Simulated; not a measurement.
Records of electronic-structure calculations.

**V (Im-3m, 1 atom in the cell): the cell at rest**

The structure is cubic, space group Im-3m (No. 229). Conventional cell: a = 2.997 Å, b = 2.997 Å, c = 2.997 Å, α = 90.00°, β = 90.00°, γ = 90.00°. Nearest to V lie 8 V at 2.60 Å.

| Item | Value |
| --- | --- |
| method | DFT PBE, scalar-relativistic, plane waves, PAW |
| program | unnamed code |
| settings of one run | cutoff 420 eV, 20×20×20 k-mesh, Methfessel-Paxton occupations, smearing width 0.2 eV |
| cost | 3 runs, 4.3 s in all on 4 threads of Arm Neoverse V2, shared host (the runs of this entry) |
| notes | This run has no spin polarisation, although V can carry a moment. The runs are without spin polarisation, although the cell has an odd electron count. |
| space group after relaxation (within 0.01 Å) | Im-3m |
| lattice constant a | 2.997 Å |
| lattice constant b | 2.997 Å |
| lattice constant c | 2.997 Å |
| volume per atom | 13.5 Å³ |

The forces vanish by symmetry and the pressure is 0.007 GPa, within the tolerances set. The cell now holds 13.45 Å³/atom. The relaxation keeps the symmetry of its start, so it says nothing on stability against lower symmetry.

[Hosts, paths, dates, database ids (printed as entryN), source tags and the programs' standing remarks are cut or masked in the printed files.]
